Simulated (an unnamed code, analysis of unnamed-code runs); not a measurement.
# Migration in NbPO5 (P4/nmm): H turning about O, charge +1, part 2 of 2

How high is the barrier when H changes place in NbPO5 (P4/nmm)? The case: H turning about O, charge +1, in a cell of 28 host atoms with 1 H put in.

unnamed code; plane-wave PAW DFT, PBEsol; nudged elastic band between two relaxed defect structures at fixed charge in a uniform background.

So far, barrier forward (eV): step 4 (nudged elastic band, charge +1) 0.120.

### Step 5. Single point at the top of the path, PBEsol

A single point at the top of the band gives the levels near the gap and the populations there.

This step: plane-wave PAW DFT, PBEsol; single point of a defect supercell on a structure of the PBEsol path.

File qp1.top.probe/input.yaml:

```yaml
crystal:
  lattice:
    - [0.0, 6.44834403, 4.0730392]
    - [6.44834403, 0.0, 4.0730392]
    - [6.44834403, 6.44834403, 0.0]
  atoms:
    - { symbol: Nb, position: [0.35038782, 0.85410282, 0.64239221] }
    - { symbol: Nb, position: [0.84985071, 0.35455999, 0.14287143] }
    - { symbol: Nb, position: [0.1413697, 0.65046469, 0.34655474] }
    - { symbol: Nb, position: [0.61219905, 0.12137441, 0.87566708] }
[... 4 atom lines left out ...]
    - { symbol: O, position: [0.25758962, 0.45642276, 0.53724961] }
    - { symbol: O, position: [0.7553623, 0.95147836, 0.04236302] }
    - { symbol: O, position: [0.45804581, 0.26881589, 0.73150587] }
    - { symbol: O, position: [0.9452193, 0.75303213, 0.24698335] }
    - { symbol: O, position: [0.36933575, 0.86339089, 0.13355636] }
    - { symbol: O, position: [0.87155641, 0.33384699, 0.66264507] }
[... 3 atom lines left out ...]
    - { symbol: O, position: [0.74247037, 0.94996095, 0.74346965] }
    - { symbol: O, position: [0.4421131, 0.25052932, 0.05013048] }
    - { symbol: O, position: [0.95390251, 0.75729623, 0.54042121] }
[... 8 atom lines left out ...]
    - { symbol: H, position: [0.9589363, 0.26822795, 0.72659457] }
total_charge: 1
basis:
  ecutwfc: 420
  xc_grid: 2
hamiltonian:
  xc: pbesol
kpoints:
  mp_grid: { grid: [1, 1, 1] }
scf:
  occupations: { method: fixed }
  max_iter: 100
output:
  forces: true
  eigenvalues: true
  eigenstates: { localisation: true }
  populations: true
  write_density: true
  write_potential: true
  volumetric_format: npy
  elf: true
checkpoint:
  write: "../qp1.top.probe.run"
  compress: false
  write_wavefunctions: false
  write_every: 100000
```

Run with:

```bash
> dft run input.yaml --threads 4 --pin off --max-ram 7536MiB --backend cpu --events-out ev --progress --plain --runs-dir out
```

The job ended after 2.8 s (4 threads of AMD EPYC 7R13 (Zen 3), shared host; peak memory 0.57 GiB).

This step gave:

* free energy: -32201.8587 eV

From eigenstates.tsv, first k-point; energies on the run's zero. The participation number counts the atoms that a state is spread over, of 29; bands count from 0.

| spin | band | energy (eV) | occupation | participation | largest share on | share |
| --- | --- | --- | --- | --- | --- | --- |
| both | 90 | 4.928 | 2.00 | 6.9 | O15 | 0.24 |
| both | 91 | 4.948 | 2.00 | 5.2 | O16 | 0.30 |
| both | 92 | 4.961 | 2.00 | 3.5 | O15 | 0.37 |
| both | 93 | 5.334 | 2.00 | 16.7 | O24 | 0.07 |
| both | 94 | 5.435 | 2.00 | 16.5 | O10 | 0.08 |
| both | 95 | 5.675 | 2.00 | 16.3 | O28 | 0.07 |
| both | 96 | 8.846 | 0.00 | 3.0 | Nb4 | 0.55 |
| both | 97 | 8.998 | 0.00 | 4.7 | Nb4 | 0.41 |
| both | 98 | 9.062 | 0.00 | 5.3 | Nb4 | 0.31 |
| both | 99 | 9.198 | 0.00 | 7.3 | Nb4 | 0.26 |
| both | 100 | 9.294 | 0.00 | 5.2 | Nb1 | 0.31 |

Under PBEsol at the zone centre alone, the highest filled state is spread over 16 of 29 atoms, and the lowest empty one, 3.17 eV above it, is spread over 3 of 29 atoms.

Valence electrons by atom (Löwdin), nearest atoms first, with the excess over far atoms of the same element, which can also hold differences between inequivalent host sites (the log counts sites from 0):

| atom | distance from the centre (Å) | electrons | excess |
| --- | --- | --- | --- |
| O14 | 0.75 | 6.599 | -0.029 |
| Nb4 | 1.21 | 11.350 | -0.060 |
| H29 | 1.44 | 0.609 | - |
| O10 | 2.33 | 6.676 | 0.048 |
| O11 | 2.35 | 6.618 | -0.011 |
| O19 | 2.37 | 6.644 | 0.016 |
| O18 | 2.41 | 6.644 | 0.016 |
| Nb3 | 3.11 | 11.378 | -0.032 |

Electrostatic potential energy in the ac plane at fractional y = 0.265, through the centre, with atoms of P and O and H within 0.45 Å of it. With pseudopotentials it is smooth inside the atoms' cores, unlike the true potential.

Ten even steps from '0' (-51 eV) to '9' (13 eV), each cell a mean:
```
226999999756999999995
203799999988899999997
732589999987788999999
975457888887567899999
986202564577546788888
887300142136755775644
688610023114877774331
789852016534888886446
999987557888999998768
999999888999999999999
999999999999999999999
999999999999999999999
999999999999999999999
999999999999999999999
988889999999999999999
886457899999998889997
355102689999987667884
114200169999987533574
323410038999998520157
755752137999999740026
899987555899999874225
899999852379999987656
899999972038999999877
579999996225999999985
```
Columns run along a (7.6 Å; values clipped at the 3rd and 97th percentile), rows up along c (9.1 Å). Atoms in or near the plane, at fractional coordinates: P at (0.25, 0.74), P at (0.24, 0.25), O at (0.46, 0.73), O at (0.87, 0.66), O at (0.44, 0.05), O at (0.05, 0.95), O at (0.03, 0.26), H at (0.96, 0.73).

Valence density in the ac plane at fractional y = 0.265, through the centre, with atoms of P and O and H within 0.45 Å of it. It is the smooth field of the valence electrons, not physical close to the nuclei.

Values in e/Å³, 13 rows by 16 columns, each cell a mean:
```
5.4 4.4 1.0 0.1 0.0 0.1 0.3 1.2 1.5 0.6 0.1 0.0 0.0 0.0 0.2 1.5
1.5 3.3 2.1 0.6 0.2 0.3 0.3 0.3 0.4 0.5 0.3 0.2 0.1 0.1 0.1 0.2
0.2 0.4 0.9 0.6 0.5 1.2 2.9 2.8 0.9 0.7 0.9 0.6 0.8 0.8 0.5 0.3
0.4 0.2 0.4 0.4 0.2 0.9 2.8 5.9 3.9 0.8 0.4 0.5 1.2 2.9 2.6 1.5
0.4 0.1 0.1 0.4 0.5 0.5 0.5 1.1 1.6 0.7 0.2 0.1 0.2 1.0 1.9 1.1
0.1 0.1 0.0 0.1 0.2 0.2 0.1 0.1 0.1 0.1 0.1 0.0 0.0 0.1 0.2 0.2
0.0 0.1 0.0 0.0 0.0 0.0 0.0 0.0 0.0 0.0 0.0 0.0 0.0 0.0 0.0 0.0
0.1 0.1 0.2 0.2 0.1 0.0 0.0 0.0 0.1 0.1 0.1 0.1 0.0 0.1 0.1 0.1
1.5 0.7 0.5 0.5 0.4 0.2 0.0 0.0 0.2 0.5 0.6 0.5 0.3 0.2 0.5 1.4
5.6 4.0 1.3 0.3 0.3 0.4 0.2 0.0 0.1 0.3 0.8 1.2 1.8 1.7 0.8 2.1
1.7 2.8 1.5 0.7 0.5 0.9 0.6 0.2 0.0 0.1 0.2 0.5 1.6 3.2 2.4 0.9
0.3 0.3 0.3 0.2 0.4 1.6 3.4 2.2 0.5 0.1 0.0 0.1 0.2 0.7 1.3 0.8
1.5 0.5 0.1 0.0 0.1 0.5 3.2 5.9 2.8 0.4 0.1 0.0 0.0 0.1 0.4 1.3
```
Columns run along a (7.6 Å), rows up along c (9.1 Å). Atoms in or near the plane, at fractional coordinates: P at (0.25, 0.74), P at (0.24, 0.25), O at (0.46, 0.73), O at (0.87, 0.66), O at (0.44, 0.05), O at (0.05, 0.95), O at (0.03, 0.26), H at (0.96, 0.73).

ELF in the ac plane at fractional y = 0.265, through the centre, with atoms of P and O and H within 0.45 Å of it. It is the smooth field of the valence electrons, not physical close to the nuclei.

Ten even steps from '_' (0.01) to '@' (0.95), each cell a mean:
```
**##%%++..____..**%%%%%%##--________--##%%
##==####--______..--++++==::________..++%%
%%####%%++....----..........__________..++
==##%%%%**----**##++::..----..::--::..__..
..--++**--::++##%%%%**::--==::--******++::
::..::::____--%%##++##**::--::--####%%@@%%
##....--..____**%%++++%%++....::**%%##@@@@
%%::..::--::__::######%%%%--__..==%%%%%%%%
**::__..::----::--++##%%%%++..__::**%%%%##
==..______..::::::::--++**==..____--**####
::____________....____......________..----
__________________________________________
__________________________________________
____....____________..::::..________..::..
--::::::::..________::==++==::____..==****
##++--::--::..______::++##**==..____==%%%%
####**::..::--..____..==####++::::..::##%%
++++%%**____..::..____::++##++--++++--==%%
##**##%%--____::::______::++++--++####--++
**%%%%##++::==**++--..____..--::==##%%**::
..++##**----**%%%%##==..______..::++##**--
....::--....++%%######++..________..::--::
==--..______--##**==##%%++__________..--==
%%%%++..____..**%%####%%##::________--##%%
```
Columns run along a (7.6 Å), rows up along c (9.1 Å). Atoms in or near the plane, at fractional coordinates: P at (0.25, 0.74), P at (0.24, 0.25), O at (0.46, 0.73), O at (0.87, 0.66), O at (0.44, 0.05), O at (0.05, 0.95), O at (0.03, 0.26), H at (0.96, 0.73).

The distance between the highest filled and the lowest empty level goes from 3.28 eV at the start to 3.17 eV at the top.

### Step 6. Outcome

| Quantity | Value |
| --- | --- |
| barrier forward | 0.12 eV (in doubt, see below) |
| barrier backward | 0.12 eV |
| end less start | 0.00 eV |
| hop length | 2.81 Å |
| band iterations, as the log counts them | 21 |

**Reading.** The top of the band lies 0.12 eV above the start and 0.12 eV above the end, which are alike in energy and neighbours. The path has 2 maxima, and only the highest was climbed. In at least one step between neighbouring images a covalent bond changes partner or an atom goes far. The images sample such a step coarsely, so the top may lie higher. For hydrogen, zero-point energy and tunnelling change the rate much, so no rate follows from this barrier alone. No image-charge correction is applied; it largely cancels along a path if the charge stays localised alike. Keep in mind: sampling at the zone centre alone can move energies of charged and open-shell states by tenths of an eV or more in cells of this size; periodic copies of the defect are only 7.6 Å apart.

[Logs are printed without paths, hosts, clocks, repeated set-up lines and the standing remarks that a program may print on its own settings, such as how far it seeks lower states.]

[Hosts, paths, dates, database ids (printed as entryN), source tags and the programs' standing remarks are cut or masked in the printed files.]
